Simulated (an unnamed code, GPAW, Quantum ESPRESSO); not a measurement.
# The (001) face of hcp Mg (6-atom slab): surface electronic structure, part 4 of 9

How far below the vacuum do the levels of the (001) face of hcp Mg (6-atom slab) lie, and where along the normal do they sit?

From the literature, measured:
- Work function, clean Mg(0001) work function: 3.84 eV (clean Mg surface, quoted literature value; literature value quoted for comparison; surface orientation of the measured sample not stated explicitly). Quoted in “O adsorption and incipient oxidation of the Mg(0001) surface”, 2003, arxiv:cond-mat/0307038.
- Relaxation, expansion of first interlayer distance relative to bulk spacing: 1.7 % (clean Mg(0001), quoted literature value; literature value quoted for comparison; temperature not stated). Quoted in “O adsorption and incipient oxidation of the Mg(0001) surface”, 2003, arxiv:cond-mat/0307038.

unnamed code, Quantum ESPRESSO 7.5 and GPAW 26.7.0; DFT, PBE, plane-wave PAW, default files, scalar-relativistic (the session's first sound run).

So far, work function, upper face (eV): step 3 (relaxation, PBE) 3.71; step 4 (layer-resolved bands, DOS and potential, PBE) 3.72; step 5 (with PBEsol) 3.76.

## (6) Quantum ESPRESSO: self-consistent run

This step: DFT, PBE, plane waves, ultrasoft GBRV pseudopotentials, scalar-relativistic (Quantum ESPRESSO 7.5).

The main run's cell is run in Quantum ESPRESSO, with other potentials, to see which digits hang on the program.

File scf.in:

```
&control
  calculation = 'scf'
  prefix = 'pes'
  outdir = './tmp'
  pseudo_dir = './pp'
  tprnfor = .true.
/
&system
  ibrav = 0
  nat = 6
  ntyp = 1
  ecutwfc = 40.0
  ecutrho = 200.0
  occupations = 'smearing'
  nbnd = 39
  smearing = 'fd'
  degauss = 0.00367
/
&electrons
  conv_thr = 3.6e-08
  mixing_beta = 0.3
  electron_maxstep = 120
  mixing_mode = 'local-TF'
/
ATOMIC_SPECIES
Mg 24.3050 mg_pbe_v1.4.uspp.F.UPF
CELL_PARAMETERS angstrom
 3.209300000 0.000000000 0.000000000
 -1.604650000 2.779335328 0.000000000
 0.000000000 0.000000000 26.025750000
ATOMIC_POSITIONS crystal
Mg 0.333333333 0.666666667 0.749548286
Mg 0.666666667 0.333333333 0.648925120
Mg 0.333333333 0.666666667 0.550049470
Mg 0.666666667 0.333333333 0.449950530
Mg 0.333333333 0.666666667 0.351074879
Mg 0.666666667 0.333333333 0.250451714
K_POINTS automatic
12 12 1 0 0 0
```

On the command line:

```
$ OMP_NUM_THREADS=1 mpirun -n 4 pw.x -nk 4 -in scf.in > scf.out
```

Output:

```text
Program PWSCF v.7.5 starts

     This program is part of the open-source Quantum ESPRESSO suite
     for quantum simulation of materials; please cite
         "P. Giannozzi et al., J. Phys.:Condens. Matter 21 395502 (2009);
         "P. Giannozzi et al., J. Phys.:Condens. Matter 29 465901 (2017);
         "P. Giannozzi et al., J. Chem. Phys. 152 154105 (2020);
          URL
     in publications or presentations arising from this work. More details at

     Parallel version (MPI & OpenMP), running on       4 processor cores
     Number of MPI processes:                 4
     Threads/MPI process:                     1

     MPI processes distributed on     1 nodes
     22669 MiB available memory on the printing compute node when the environment starts

     Current dimensions of program PWSCF are:
     Max number of different atomic species (ntypx) = 10
     Max number of k-points (npk) =  40000
     Max angular momentum in pseudopotentials (lmaxx) =  4
     Message from routine setup:
     using ibrav=0 with symmetry is DISCOURAGED, use correct ibrav instead

     K-points division:     npool     =       4
     Subspace diagonalization in iterative solution of the eigenvalue problem:
     a serial algorithm will be used

     G-vector sticks info
     --------------------
     sticks:   dense  smooth     PW     G-vecs:    dense   smooth      PW
     Sum         511     409    121                74987    53467    9169

     Using Slab Decomposition

     bravais-lattice index     =            0
     lattice parameter (alat)  =       6.0647  a.u.
     unit-cell volume          =    1566.5747 (a.u.)^3
     number of atoms/cell      =            6
     number of atomic types    =            1
     number of electrons       =        60.00
     number of Kohn-Sham states=           39
     kinetic-energy cutoff     =      40.0000  Ry
     charge density cutoff     =     200.0000  Ry
     scf convergence threshold =      3.6E-08
     mixing beta               =       0.3000
     number of iterations used =            8  local-TF  mixing
     Exchange-correlation=  SLA  PW   PBX  PBC
                           (   1   4   3   4   0   0   0)

     celldm(1)=   6.064698  celldm(2)=   0.000000  celldm(3)=   0.000000
     celldm(4)=   0.000000  celldm(5)=   0.000000  celldm(6)=   0.000000

     crystal axes: (cart. coord. in units of alat)
               a(1) = (   1.000000   0.000000   0.000000 )
               a(2) = (  -0.500000   0.866025   0.000000 )
               a(3) = (   0.000000   0.000000   8.109479 )

     reciprocal axes: (cart. coord. in units 2 pi/alat)
               b(1) = (  1.000000  0.577350 -0.000000 )
               b(2) = (  0.000000  1.154701  0.000000 )
               b(3) = (  0.000000 -0.000000  0.123312 )

     PseudoPot. # 1 for Mg read from file:
     ./pp/mg_pbe_v1.4.uspp.F.UPF
     Pseudo is Ultrasoft, Zval = 10.0
     Generated by new atomic code, or converted to UPF format
     Using radial grid of  821 points,  7 beta functions with:
                l(1) =   0
                l(2) =   0
                l(3) =   0
                l(4) =   1
                l(5) =   1
                l(6) =   2
                l(7) =   2
     Q(r) pseudized with  8 coefficients,  rinner =    1.200   1.200   1.200
                                                       1.200   1.200

     atomic species   valence    mass     pseudopotential
     Mg               10.00    24.30500     Mg( 1.00)

     12 Sym. Ops., with inversion, found

   Cartesian axes

     site n.     atom                  positions (alat units)
         1        Mg     tau(   1) = (  -0.0000000   0.5773503   6.0784459  )
         2        Mg     tau(   2) = (   0.5000000   0.2886751   5.2624444  )
         3        Mg     tau(   3) = (  -0.0000000   0.5773503   4.4606145  )
         4        Mg     tau(   4) = (   0.5000000   0.2886751   3.6488642  )
         5        Mg     tau(   5) = (  -0.0000000   0.5773503   2.8470343  )
         6        Mg     tau(   6) = (   0.5000000   0.2886751   2.0310328  )

     number of k points=    19  Fermi-Dirac smearing, width (Ry)=  0.0037
                       cart. coord. in units 2pi/alat
        k(    1) = (   0.0000000   0.0000000   0.0000000), wk =   0.0138889
        k(    2) = (   0.0000000   0.0962250   0.0000000), wk =   0.0833333
        k(    3) = (   0.0000000   0.1924501   0.0000000), wk =   0.0833333
        k(    4) = (   0.0000000   0.2886751   0.0000000), wk =   0.0833333
        k(    5) = (   0.0000000   0.3849002   0.0000000), wk =   0.0833333
        k(    6) = (   0.0000000   0.4811252   0.0000000), wk =   0.0833333
        k(    7) = (   0.0000000  -0.5773503   0.0000000), wk =   0.0416667
        k(    8) = (   0.0833333   0.1443376   0.0000000), wk =   0.0833333
        k(    9) = (   0.0833333   0.2405626   0.0000000), wk =   0.1666667
        k(   10) = (   0.0833333   0.3367877   0.0000000), wk =   0.1666667
        k(   11) = (   0.0833333   0.4330127   0.0000000), wk =   0.1666667
        k(   12) = (   0.0833333   0.5292377   0.0000000), wk =   0.1666667
        k(   13) = (   0.1666667   0.2886751   0.0000000), wk =   0.0833333
        k(   14) = (   0.1666667   0.3849002   0.0000000), wk =   0.1666667
        k(   15) = (   0.1666667   0.4811252   0.0000000), wk =   0.1666667
        k(   16) = (   0.1666667   0.5773503   0.0000000), wk =   0.0833333
        k(   17) = (   0.2500000   0.4330127   0.0000000), wk =   0.0833333
        k(   18) = (   0.2500000   0.5292377   0.0000000), wk =   0.1666667
        k(   19) = (   0.3333333   0.5773503   0.0000000), wk =   0.0277778

     Dense  grid:    74987 G-vectors     FFT dimensions: (  27,  27, 225)

     Smooth grid:    53467 G-vectors     FFT dimensions: (  25,  25, 200)

     Initial potential from superposition of free atoms

     starting charge      58.1986, renormalised to      60.0000

     negative rho (up, down):  4.450E-04 0.000E+00
     Starting wfcs are   30 randomized atomic wfcs +    9 random wfcs

     Self-consistent Calculation

     iteration #  1     ecut=    40.00 Ry     beta= 0.30
     Davidson diagonalization with overlap
     ethr =  1.00E-02,  avg # of iterations =  7.9

     negative rho (up, down):  9.027E-05 0.000E+00

     total energy              =    -752.20376516 Ry
[...]
iteration #  8     ecut=    40.00 Ry     beta= 0.30
     Davidson diagonalization with overlap
     ethr =  2.40E-07,  avg # of iterations =  5.3

     negative rho (up, down):  1.072E-03 0.000E+00

     total energy              =    -751.89676324 Ry
     estimated scf accuracy    <       0.00001669 Ry

     iteration #  9     ecut=    40.00 Ry     beta= 0.30
     Davidson diagonalization with overlap
     ethr =  2.78E-08,  avg # of iterations =  2.9

     negative rho (up, down):  1.449E-05 0.000E+00

     total energy              =    -751.89673384 Ry
     estimated scf accuracy    <       0.00001909 Ry

     iteration # 10     ecut=    40.00 Ry     beta= 0.30
     Davidson diagonalization with overlap
     ethr =  2.78E-08,  avg # of iterations =  3.9

     negative rho (up, down):  1.691E-05 0.000E+00

     total energy              =    -751.89673842 Ry
     estimated scf accuracy    <       0.00000104 Ry

     iteration # 11     ecut=    40.00 Ry     beta= 0.30
     Davidson diagonalization with overlap
     ethr =  1.74E-09,  avg # of iterations =  1.9

     negative rho (up, down):  1.563E-05 0.000E+00

     total energy              =    -751.89673847 Ry
     estimated scf accuracy    <       0.00000029 Ry

     iteration # 12     ecut=    40.00 Ry     beta= 0.30
     Davidson diagonalization with overlap
     ethr =  4.84E-10,  avg # of iterations =  2.3

     negative rho (up, down):  1.222E-05 0.000E+00

     End of self-consistent calculation

          k = 0.0000 0.0000 0.0000 (  6591 PWs)   bands (ev):

   -74.4503 -74.4503 -74.2292 -74.2279 -74.2227 -74.2227 -41.2427 -41.2427
   -41.1946 -41.1946 -41.1946 -41.1946 -41.0111 -41.0029 -40.9921 -40.9883
   -40.9883 -40.9860 -40.9860 -40.9849 -40.9788 -40.9788 -40.9788 -40.9788
    -4.9810  -4.5821  -3.9297  -3.0717  -1.9495  -0.6025   0.6006   2.2975
     3.7387   4.9390   5.2603   6.8477   6.9661   9.3207   9.4132

          k = 0.0000 0.0962 0.0000 (  6647 PWs)   bands (ev):

   -74.4502 -74.4502 -74.2291 -74.2278 -74.2226 -74.2226 -41.2425 -41.2425
   -41.1961 -41.1961 -41.1950 -41.1950 -41.0106 -41.0027 -40.9926 -40.9896
   -40.9887 -40.9870 -40.9864 -40.9854 -40.9802 -40.9801 -40.9792 -40.9791
    -4.8452  -4.4468  -3.7952  -2.9381  -1.8170  -0.4705   0.7262   2.4244
     3.8654   5.0667   5.3912   6.9694   7.0898   9.4199   9.5085

          k = 0.0000 0.1925 0.0000 (  6665 PWs)   bands (ev):

   -74.4499 -74.4499 -74.2287 -74.2275 -74.2223 -74.2223 -41.2420 -41.2420
   -41.2002 -41.2002 -41.1960 -41.1960 -41.0091 -41.0027 -40.9951 -40.9928
   -40.9899 -40.9887 -40.9873 -40.9871 -40.9842 -40.9830 -40.9802 -40.9801
    -4.4391  -4.0422  -3.3929  -2.5387  -1.4211  -0.0767   1.1032   2.8011
     4.2392   5.4436   5.7798   7.3071   7.4360   7.9760   8.3329

          k = 0.0000 0.2887 0.0000 (  6673 PWs)   bands (ev):

   -74.4494 -74.4494 -74.2281 -74.2271 -74.2219 -74.2219 -41.2413 -41.2413
   -41.2057 -41.2057 -41.1974 -41.1974 -41.0070 -41.0041 -40.9998 -40.9960
   -40.9916 -40.9910 -40.9904 -40.9887 -40.9886 -40.9852 -40.9815 -40.9814
    -3.7665  -3.3721  -2.7266  -1.8775  -0.7663   0.5711   1.7314   3.3991
     4.7874   5.6646   5.9590   6.0091   6.4636   6.6595   7.2604

          k = 0.0000 0.3849 0.0000 (  6696 PWs)   bands (ev):

[...]
3.7554   4.3751   4.5118   5.1799   5.8118   6.3286   7.0754

          k = 0.0000 0.4811 0.0000 (  6712 PWs)   bands (ev):

[...]
2.7841   3.3286   3.7387   4.4078   5.4379   5.8044   6.7849

          k = 0.0000-0.5774 0.0000 (  6720 PWs)   bands (ev):

[...]
2.7136   2.8380   3.9974   4.2023   5.0235   5.2750   6.8028

          k = 0.0833 0.1443 0.0000 (  6666 PWs)   bands (ev):

[...]
4.1162   5.3197   5.6515   7.2051   7.3300   9.1397   9.3529

          k = 0.0833 0.2406 0.0000 (  6665 PWs)   bands (ev):

[...]
4.5980   5.8026   6.1540   6.8697   7.2108   7.4677   7.7409

          k = 0.0833 0.3368 0.0000 (  6667 PWs)   bands (ev):

[...]
4.7277   4.7949   5.4390   5.5959   6.2160   6.7180   6.9778

          k = 0.0833 0.4330 0.0000 (  6692 PWs)   bands (ev):

[...]
3.2529   3.5208   4.3059   5.0181   5.3512   6.3642   6.4744

          k = 0.0833 0.5292 0.0000 (  6688 PWs)   bands (ev):

[...]
2.5768   3.4765   3.6301   4.5107   4.9272   6.0027   6.1118

          k = 0.1667 0.2887 0.0000 (  6664 PWs)   bands (ev):

[...]
5.1058   5.8149   6.1486   6.1817   6.3499   6.4705   6.6463

          k = 0.1667 0.3849 0.0000 (  6695 PWs)   bands (ev):

[...]
4.1180   4.6542   4.7150   5.3876   5.4377   5.6261   6.2054

          k = 0.1667 0.4811 0.0000 (  6715 PWs)   bands (ev):

[...]
3.1184   3.6729   4.1108   4.5987   4.7646   5.4932   5.7813

          k = 0.1667 0.5774 0.0000 (  6718 PWs)   bands (ev):

[...]
3.0907   3.1475   4.1276   4.3641   5.1598   5.2525   5.5281

          k = 0.2500 0.4330 0.0000 (  6732 PWs)   bands (ev):

[...]
3.6574   3.6869   4.0186   4.1023   4.2288   5.1662   5.3670

          k = 0.2500 0.5292 0.0000 (  6746 PWs)   bands (ev):

   -74.4484 -74.4484 -74.2267 -74.2264 -74.2209 -74.2209 -41.2396 -41.2396
   -41.2128 -41.2128 -41.2066 -41.2066 -41.0087 -41.0077 -41.0032 -41.0002
   -40.9994 -40.9989 -40.9945 -40.9926 -40.9921 -40.9910 -40.9887 -40.9883
    -0.0967   0.2792   0.8840   1.3976   1.6351   1.7431   2.5410   2.7776
     2.8409   3.2118   3.4717   4.2292   4.4018   4.5603   4.9675

          k = 0.3333 0.5774 0.0000 (  6756 PWs)   bands (ev):

   -74.4484 -74.4484 -74.2265 -74.2265 -74.2209 -74.2209 -41.2395 -41.2395
   -41.2102 -41.2102 -41.2101 -41.2101 -41.0066 -41.0066 -41.0055 -41.0014
   -40.9988 -40.9988 -40.9941 -40.9938 -40.9923 -40.9923 -40.9891 -40.9891
     1.2850   1.2921   1.2921   1.6252   1.6252   1.6467   2.1591   2.1591
     2.2406   3.0215   3.6307   3.6307   4.0589   4.5677   4.5677

     the Fermi energy is     1.7486 ev

!    total energy              =    -751.89673817 Ry
     estimated scf accuracy    <       0.00000001 Ry
     smearing contrib. (-TS)   =      -0.00236046 Ry
     internal energy E=F+TS    =    -751.89437771 Ry

     The total energy is F=E-TS. E is the sum of the following terms:
     one-electron contribution =   -2572.82374190 Ry
     hartree contribution      =    1264.68660707 Ry
     xc contribution           =    -101.15892330 Ry
     ewald contribution        =     657.40168042 Ry

     convergence has been achieved in  12 iterations

     Forces acting on atoms (cartesian axes, Ry/au):

     atom    1 type  1   force =    -0.00000000    0.00000000    0.00014379
     atom    2 type  1   force =     0.00000000    0.00000000   -0.00041817
     atom    3 type  1   force =     0.00000000   -0.00000000   -0.00168522
     atom    4 type  1   force =    -0.00000000   -0.00000000    0.00168522
     atom    5 type  1   force =     0.00000000    0.00000000    0.00041817
     atom    6 type  1   force =     0.00000000    0.00000000   -0.00014379

     Total force =     0.002464     Total SCF correction =     0.000032

     XML data file, charge density, pseudopotentials, collected wavefunctions

     Called by init_run:

     Called by electrons:

     Called by c_bands:

     Called by *egterg:

     Called by h_psi:

     General routines

     Parallel routines

=------------------------------------------------------------------------------=
   JOB DONE.
=------------------------------------------------------------------------------=
```

Hardware: 4 MPI ranks of Arm Neoverse V1, shared host.

This step gave:

```
free energy  : -10230.0763 eV
Fermi energy : 1.749 eV
```

## (7) Quantum ESPRESSO: planar potential

pp.x writes the bare plus Hartree potential and average.x takes its planar mean, whose flat part in the vacuum is the vacuum level.

File pp.in:

```
&inputpp
  prefix = 'pes'
  outdir = './tmp'
  filplot = 'v.dat'
  plot_num = 11
/
```

File average.in:

```
1
v.dat
1.0
400
3
3.779
```

On the command line:

```
$ OMP_NUM_THREADS=1 pp.x -in pp.in > pp.out
$ OMP_NUM_THREADS=1 average.x < average.in > average.out
```

Output:

```text
[banner, memory and clock lines left out]
Program POST-PROC v.7.5 starts

          URL

     ./tmp/pes.save/

     IMPORTANT: XC functional enforced from input :
     Exchange-correlation= PBE
                           (   1   4   3   4   0   0   0)
     Any further DFT definition will be discarded
     Please, verify this is what you really want

     G-vector sticks info

     negative rho (up, down):  1.222E-05 0.000E+00

     Calling punch_plot, plot_num =  11
     Writing data to file  v.dat
     Message from routine chdens:
     namelist plot not found or invalid, exiting
```

This step gave:

| Item | Value |
| --- | --- |
| work function, upper face | 3.715 eV |
| work function, lower face | 3.715 eV |

From the Fermi level. Table of planar mean, electrostatic potential by z:

z (Å), planar mean, electrostatic potential (eV) and a bar from the least value:
```
      0.0        3.7 ##############################
      0.5        3.7 ##############################
      1.0        3.7 ##############################
      1.5        3.7 ##############################
      2.0        3.7 ##############################
      2.5        3.7 ##############################
      3.0        3.7 ##############################
      3.5        3.7 ##############################
      4.0        3.6 ##############################
      4.5        3.3 #############################
      5.0        2.5 ############################
      5.5        0.4 #######################
      6.0       -4.5 #############
      6.5      -10.9 
      7.0       -5.0 ############
      7.5        0.2 #######################
      8.0        0.8 ########################
      8.5       -2.7 #################
      9.0      -10.2 #
      9.5       -7.0 ########
     10.0       -0.6 #####################
     10.5        0.9 ########################
     11.0       -1.9 ##################
     11.5       -9.4 ###
     12.0       -8.3 #####
     12.5       -1.2 ####################
     13.0        1.0 ########################
     13.5       -0.9 ####################
     14.0       -7.9 ######
     14.5       -9.7 ##
     15.0       -2.2 ##################
     15.5        0.8 ########################
     16.0       -0.4 ######################
     16.5       -6.6 #########
     17.0      -10.4 #
     17.5       -3.0 ################
     18.0        0.7 ########################
     18.5        0.3 #######################
     19.0       -4.5 #############
     19.5      -10.9 
     20.0       -5.0 ############
     20.5        0.3 #######################
     21.0        2.4 ###########################
     21.5        3.3 #############################
     22.0        3.6 ##############################
     22.5        3.7 ##############################
     23.0        3.7 ##############################
     23.5        3.7 ##############################
     24.0        3.7 ##############################
     24.5        3.7 ##############################
     25.0        3.7 ##############################
     25.5        3.7 ##############################
```

(Part 4 of 9 ends here.)

[Logs are printed without paths, hosts, clocks, repeated set-up lines and the standing remarks that a program may print on its own settings, such as how far it seeks lower states.]

[Hosts, paths, dates, database ids (printed as entryN), source tags and the programs' standing remarks are cut or masked in the printed files.]

[Maps of the electrostatic potential energy from the unnamed code leave out the sawtooth potential of an applied field or a dipole correction, so their vacuum need not be flat; work functions include it.]
